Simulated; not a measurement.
# Tl_Sr (+1) in a 54-atom cell of SrO (Fm-3m), part 2 of 2

Wanted: the geometry of Tl_Sr at charge +1 in SrO (Fm-3m), and the states that it brings. We take a cell of 54 host atoms with 1 Sr taken out and 1 Tl put in.

Plane-wave PAW DFT, r2SCAN; relaxation and single points of a defect supercell at fixed charge in a uniform background.

So far: Set-up; Geometry, r2SCAN.

## Step 3: Single point

Level of this step: plane-wave PAW DFT, r2SCAN; single point of a charged defect supercell on the structure relaxed with r2SCAN; PAW set soft_1.

Defect states can disperse in a cell of this size, so the energy is taken again at a 2×2×2 shifted mesh, on the relaxed structure. This run also reports how far each state near the gap is spread.

The sampling is now a 2×2×2 shifted mesh.

Input file qp1.point/input.yaml:

```yaml
crystal:
  checkpoint: "../qp1.relax.run"
  host: checkpoint
total_charge: 1
basis:
  ecutwfc: 500
  xc_grid: 2
hamiltonian:
  xc: r2scan
  pseudopotentials: { kind: paw, paw: { folder: soft_1 } }
kpoints:
  mp_grid: { grid: [2, 2, 2], shift: [0.5, 0.5, 0.5] }
scf:
  occupations: { method: fermi_dirac, width: 0.01 }
  max_iter: 60
output:
  forces: true
  eigenvalues: true
  charged_corrections:
    epsilon: 3.86
    static_epsilon: 21.43
    defect_position: [0.5, 0.5, 0.5]
  eigenstates: { localisation: true }
  populations: true
  band_densities: [{ bands: [v1, v1] }, { bands: [c1, c1] }]
  write_density: true
  write_potential: true
  volumetric_format: npy
checkpoint:
  read: "../qp1.relax.run"
  write: "../qp1.point.run"
  compress: false
  write_wavefunctions: false
  write_every: 100000
```

Launch:

```console
$ dft run input.yaml --threads 4 --pin off --max-ram 15073MiB --backend cpu --events-out ev --progress --plain --runs-dir out
```

Numbers of over 12 decimals in the logs are rounded to 6 here.

The log of the run:

```text
[...]
crystal.checkpoint: the structure is that of <dir>, a `relax` run, at its step 6: its result, under r2scan at a charge of 1 e; 54 atoms read, 0 with a starting moment; crystal.structure_sha256 for this input is
[...]
Crystal: 54 atoms, lattice volume = 927.516 Å³
Basis set: ecut = 500 eV, 23505 PW (Γ), exchange–correlation on 160×160×160 points (8 copies of the dense FFT grid, shifted against one another)
Bands: 271, of which v1, the nominal top of the filled ones, is band 217 counted from 1 (216 counted from 0)
Symmetry: 1 space group operations
[...]
k-points: 4 of 8 (time reversal used)
[...]
Stability of the state it starts from, as read at its close in the unpolarized treatment: not read negative (Ritz values of 1 − χ₀K, real part plus size of imaginary part, from 1.0 to 1.4, by its mixing steps under no symmetry)
[...]
SCF iter   1: F=—  HF=-119340.446850 eV  |F-HF|=—  |Δ(HF+E_count)|=         —  Δρ=6.09e-4  dr2=3.17e-3  dr2_τ=1.63e-4  ethr=4.11e-7  ⟨swp⟩=14.5  Hψ=11019  notcnv=0  defer=5
eigensolver tolerance schedule calibrated: the retry pair's looser diagonalisation under-reported the residual by θ = 0.44 (0.11/decade); [...]
[...]
SCF iter   2: F=—  HF=-119340.446199 eV  |F-HF|=—  |Δ(HF+E_count)|=   6.51e-4  Δρ=3.01e-4  dr2=3.61e-4  dr2_τ=1.21e-4  ethr=4.11e-7  ⟨swp⟩=2.0  Hψ=2005  notcnv=0  defer=12
[...]
SCF iter   6: F=-119340.447856 eV  HF=-119340.447856 eV  |F-HF|=1.39e-8  |Δ(HF+E_count)|=   9.14e-8  Δρ=2.45e-6  dr2=3.80e-8  dr2_τ=7.69e-9  ethr=1.81e-11  ⟨swp⟩=15.2  Hψ=10175  notcnv=0
SCF 1 converged in 6 iterations: F = -119340.447856 eV  dr2 = 3.80e-8
[...]
SCF converged after 6 iterations
Free energy (F): -119340.447856 eV
[...]
Internal energy: -119340.447856 eV  (E = F + TS)
E sigma→0 (E₀):  -119340.447856 eV
Fermi energy:    8.632621 eV
[...]
--- Forces (eV/Å), atoms counted from 1 ---
  atom   1  Sr    -0.00062785    -0.00029859     0.00006644
  atom   2  O      0.00014019     0.00094015     0.00073622
  [... 22 atoms left out ...]
  atom  25  Sr    -0.00004379     0.00066924     0.00341016
  [... 1 atom left out ...]
  atom  27  Tl     0.00043537    -0.00050158     0.00043818
  [... 2 atoms left out ...]
  atom  30  O      0.01036275     0.00899614    -0.00910713
  atom  31  Sr    -0.00114947     0.00276520    -0.00142283
  [... 2 atoms left out ...]
  atom  34  O      0.00752587    -0.00746671     0.00900741
  [... 1 atom left out ...]
  atom  36  O      0.00743674    -0.00780367    -0.01011337
  [... 6 atoms left out ...]
  atom  43  Sr     0.00301659    -0.00020939    -0.00165248
  [... 2 atoms left out ...]
  atom  46  O     -0.00780085     0.00738461     0.01031978
  [... 1 atom left out ...]
  atom  48  O     -0.00695901     0.00705061    -0.00843415
  [... 3 atoms left out ...]
  atom  52  O     -0.01043176    -0.00824127     0.00842703
  [... 2 atoms left out ...]
  max |Σ_I F_I| component: 3.31e-3 eV/Å
--- Charged-cell corrections in eV (Makov–Payne, q = +1.000 e, ε = 3.860 of the electrons, 21.430 with the ions) ---
[...]
E_corr1          = +0.552417  (monopole, q²α_M/2εL)
  F Makov-Payne    = n/a  (the rows are of the electrons' constant alone; dft place-levels tells what screens the charge)
[...]
--- Band table (eV) ---
[...]
[... further k-points left out ...]
--- Löwdin populations: 54 sites ---
  site symbol       q [e]
     0     Sr      8.3315
     1      O      7.3630
  [... 22 atoms left out ...]
    24     Sr      8.3156
  [... 1 atom left out ...]
    26     Tl     12.4274
  [... 2 atoms left out ...]
    29      O      7.1789
    30     Sr      8.3156
  [... 2 atoms left out ...]
    33      O      7.1796
  [... 1 atom left out ...]
    35      O      7.1795
  [... 6 atoms left out ...]
    42     Sr      8.3156
  [... 2 atoms left out ...]
    45      O      7.1795
  [... 1 atom left out ...]
    47      O      7.1795
  [... 3 atoms left out ...]
    51      O      7.1790
  [... 2 atoms left out ...]
  spilling = 0.016876 (of n_electrons = 434.000000)
--- Band densities, each state counted as filled ---
  window                                       electrons  max residual (eV)  cut levels
  bands: [v1, v1]                               2.000000             1.1e-9           1
  bands: [c1, c1]                               2.000000             1.2e-4           0
```

Elapsed: 1.8 min, on 4 threads of Arm Neoverse V2, shared host; peak memory 5.7 GiB; 6.7 min of CPU time.

Under r2SCAN at a 2×2×2 shifted mesh the largest force component on this structure is 0.01 eV/Å.

From eigenstates.tsv, first k-point; energies on the run's zero. The participation number counts the atoms that a state is spread over, of 54; bands count from 0.

| spin | band | energy (eV) | occupation | participation | largest share on | share |
| --- | --- | --- | --- | --- | --- | --- |
| both | 211 | 7.394 | 2.00 | 19.7 | O26 | 0.07 |
| both | 212 | 7.406 | 2.00 | 17.0 | O50 | 0.09 |
| both | 213 | 7.407 | 2.00 | 18.3 | O54 | 0.09 |
| both | 214 | 7.407 | 2.00 | 18.4 | O28 | 0.09 |
| both | 215 | 7.492 | 2.00 | 20.1 | O28 | 0.07 |
| both | 216 | 7.492 | 2.00 | 20.1 | O54 | 0.07 |
| both | 217 | 9.767 | 0.00 | 7.1 | Tl27 | 0.30 |
| both | 218 | 11.889 | 0.00 | 47.6 | Sr13 | 0.03 |
| both | 219 | 11.889 | 0.00 | 47.6 | Sr5 | 0.03 |
| both | 220 | 11.930 | 0.00 | 47.6 | Sr5 | 0.03 |
| both | 221 | 12.362 | 0.00 | 47.1 | Sr5 | 0.03 |

Under r2SCAN at the first k-point of a 2×2×2 shifted mesh, the highest filled state is spread over 20 of 54 atoms, and the lowest empty one, 2.28 eV above it, is spread over 7 of 54 atoms.

Valence electrons by atom (Löwdin), nearest atoms first, with the excess over far atoms of the same element, which can also hold differences between inequivalent host sites (the log counts sites from 0):

| atom | distance from the centre (Å) | electrons | excess |
| --- | --- | --- | --- |
| Tl27 | 0.00 | 12.427 | - |
| O52 | 2.45 | 7.179 | -0.191 |
| O46 | 2.45 | 7.180 | -0.190 |
| O34 | 2.45 | 7.180 | -0.190 |
| O30 | 2.45 | 7.179 | -0.191 |
| O36 | 2.45 | 7.180 | -0.190 |
| O48 | 2.45 | 7.180 | -0.190 |
| Sr43 | 3.64 | 8.316 | -0.013 |

Smooth density of the highest filled band in the ac plane at fractional y = 0.500, through the centre, with atoms of Sr and Tl within 0.45 Å of it.

Ten steps, logarithmic in the rise over the least value, from '_' (0.00 × 1e-3 Å⁻³) to '@' (2.41 × 1e-3 Å⁻³), each cell a mean:
```
==--==++++==**%%%%##**==--========++++++++====****++==**####**
++==::==**==++##%%%%##++==**++==--==++****==--**##**==++**####
++++++==**##++++##%%##**++%%%%**::====++++++++%%@@@@**====****
++==++##****##++==++**++==##%%**++**====++++==##@@%%**##++==++
****++++##**++++--::----::--==++%%%%++==******++==++%%@@%%****
##%%##**==++++--::::::::::::::==####++==**%%%%##++++%%@@%%++**
##%%%%%%**----::....::------::::--==----**##%%%%##++++++++--++
++####%%##++::::::::..::----::..........--**##%%##**++++++====
====++****==::::----::....::..........__..--==++**++==++****++
====++****==::::------..______________......::==++++====++**++
++==**%%@@##==::::::::::..____________......--**%%%%**====++++
======**##++++==::......____......______....::++##**++----====
++====--==##%%##++::....______....____....::::::--++%%%%**====
++++++====**####++::....______________..::----::::==##%%##++==
++****++========--::..__....____........::------::::==++++==--
==++**++++++**##**++--..__........::::::..::----::--++####**++
++--==++==++**%%%%##**--..::::..::::----::....::::--++##%%%%##
##++++####++++##%%%%##++--++**==::::------::..::--====**%%%%%%
##**##@@@@##==++######**==##%%**--::..::::::::====****++++####
++++**%%%%******++++++++==**%%******----====--==**++**##++==++
++++====**%%@@@@**==++++====++==%%@@**++**##**==**##******++++
**##**++==##%%%%**==++**++==----**%%**++##%%%%##++++##++--==++
**####**==++****==--++****++======++====**##%%%%##++==++==::==
==++****++++**##**++====++++++====++======**##%%##**==++++++--
```
Columns run along a (10.9 Å), rows up along c (10.9 Å). Atoms in or near the plane, at fractional coordinates: Sr at (0.17, 0.17), Sr at (0.17, 0.50), Sr at (0.17, 0.83), Sr at (0.50, 0.17), Tl at (0.50, 0.50), Sr at (0.50, 0.83), Sr at (0.83, 0.17), Sr at (0.83, 0.50), Sr at (0.83, 0.83).

Smooth density of the lowest empty band in the ac plane at fractional y = 0.500, through the centre, with atoms of Sr and Tl within 0.45 Å of it.

Values in units of 1e-2 Å⁻³, 13 rows by 16 columns, each cell a mean:
```
 0.0  0.0  0.0  0.0  0.0  0.0  0.0  0.0  0.0  0.0  0.0  0.0  0.0  0.0  0.0  0.0
 0.0  0.0  0.0  0.0  0.0  0.0  0.0  0.0  0.0  0.0  0.0  0.0  0.0  0.0  0.0  0.0
 0.0  0.0  0.0  0.1  0.0  0.0  0.0  0.1  0.1  0.0  0.0  0.0  0.0  0.0  0.0  0.0
 0.0  0.0  0.0  0.0  0.0  0.0  0.1  0.0  0.0  0.0  0.0  0.0  0.0  0.0  0.0  0.0
 0.0  0.0  0.0  0.0  0.0  0.6  2.3  2.7  1.0  0.1  0.0  0.0  0.0  0.0  0.0  0.0
 0.0  0.0  0.0  0.0  0.0  1.2  7.1  6.1  6.2  2.5  0.1  0.0  0.0  0.0  0.0  0.0
 0.0  0.0  0.0  0.1  0.0  0.4  5.1  1.8 -4.3  7.4  1.6  0.0  0.1  0.1  0.0  0.0
 0.0  0.0  0.0  0.0  0.0  0.0  0.6  4.6  6.9  7.6  2.3  0.1  0.0  0.0  0.0  0.0
 0.0  0.0  0.0  0.0  0.0  0.0  0.0  0.2  1.0  1.4  0.6  0.1  0.0  0.0  0.0  0.0
 0.0  0.0  0.0  0.0  0.0  0.0  0.0  0.1  0.0  0.0  0.0  0.0  0.1  0.0  0.0  0.0
 0.0  0.0  0.0  0.0  0.0  0.0  0.0  0.0  0.1  0.0  0.0  0.0  0.1  0.1  0.0  0.0
 0.0  0.0  0.0  0.0  0.0  0.0  0.0  0.0  0.0  0.0  0.0  0.0  0.0  0.0  0.0  0.0
 0.0  0.0  0.0  0.0  0.0  0.0  0.0  0.0  0.0  0.0  0.0  0.0  0.0  0.0  0.0  0.0
```
Columns run along a (10.9 Å), rows up along c (10.9 Å). Atoms in or near the plane, at fractional coordinates: Sr at (0.17, 0.17), Sr at (0.17, 0.50), Sr at (0.17, 0.83), Sr at (0.50, 0.17), Tl at (0.50, 0.50), Sr at (0.50, 0.83), Sr at (0.83, 0.17), Sr at (0.83, 0.50), Sr at (0.83, 0.83).

Valence density in the ac plane at fractional y = 0.500, through the centre, with atoms of Sr and Tl within 0.45 Å of it. It is the smooth field of the valence electrons, not physical close to the nuclei.

Ten even steps from '0' (0.1 e/Å³) to '9' (6.2 e/Å³), each cell a mean:
```
0000000000000000000000000000000
0001100000000111000000001100000
0013331000000233200000013331000
0013333200000233320000013333100
0001333310000023331000002334200
0000122210000001221000000122100
0000000000000000000000000000000
0000000000000000000000000000000
0000000000000000000000000000000
0001100000000111000000001100000
0013331000000355310000023331000
0013333200000379830000013333100
0001334310000147851000002334200
0000122210000002331000000122100
0000000000000000000000000000000
0000000000000000000000000000000
0000000000000000000000000000000
0001100000000111000000001100000
0013331000000233200000023331000
0013333200000233320000013333100
0001334310000023331000002334200
0000122210000001221000000122100
0000000000000000000000000000000
0000000000000000000000000000000
```
Columns run along a (10.9 Å), rows up along c (10.9 Å). Atoms in or near the plane, at fractional coordinates: Sr at (0.17, 0.17), Sr at (0.17, 0.50), Sr at (0.17, 0.83), Sr at (0.50, 0.17), Tl at (0.50, 0.50), Sr at (0.50, 0.83), Sr at (0.83, 0.17), Sr at (0.83, 0.50), Sr at (0.83, 0.83).

From the caveats of place-levels on the r2SCAN run of this state at a 2×2×2 shifted mesh, each cut to its opening words:

- charge +1: its alignment with the host at atomic sites is doubtful: the cell is too small to show whether the defect's potential has decayed: take a larger one

## Step 4: Results

```
charge                                                                 : +1
total moment                                                           : none, the run has no spin polarisation
energy gained in the first finished relaxation of this state as set up : 0.77 eV, from the randomly displaced start
largest displacement from the ideal sites                              : 0.13 Å
neighbours of Tl27                                                     : O 2.45, O 2.45, O 2.45, O 2.45, O 2.45, O 2.45 Å
correction by place-levels, image charge and alignment (r2SCAN)        : 0.14 eV
move of Tl27 off its site                                              : 0.00 Å
highest filled state at the first k-point                              : spread over 20 of 54 atoms
lowest empty state at the first k-point                                : 2.28 eV above it, spread over 7 of 54 atoms
```

At charge +1 the cell relaxes by 0.77 eV from its start (a figure that depends in part on that start) in its first finished relaxation; after the last one (r2SCAN) atoms stand up to 0.13 Å from the ideal sites; at the first k-point the highest filled state is spread over 20 of 54 atoms and the lowest empty one lies 2.28 eV above it. place-levels (r2SCAN) holds charge +1 at 0 μB (lowest) and 2 μB (1.57 eV over the lowest), and puts (+1/0) at 1.44 eV above the valence top, with a gap of 3.80 eV. The energy fell by 0.766 eV from the randomly displaced start; against the sites as typed, O30 ends farthest off, by 0.13 Å, once the mean shift is taken out. Against a neutral run at the same places, place-levels reads the difference in charge as narrow (1.48 Å where it is widest against the cell, wide from 1.55 Å); the carrier so read can be that of either run. What this leaves open: r2SCAN makes the gap too small and tends to spread out bound carriers; spin–orbit coupling, which can matter with heavy atoms, is left out.

[Logs are printed without paths, hosts, clocks, repeated set-up lines and the standing remarks that a program may print on its own settings, such as how far it seeks lower states.]

[Hosts, paths, dates, database ids (printed as entryN), source tags and the programs' standing remarks are cut or masked in the printed files.]

[A defect's name tells the site on which it was built; relaxed atoms can leave that site.]

[For some hosts the program warned that the k-mesh of the response run may be too coarse for force constants and the static dielectric constant; such warnings are not shown here.]
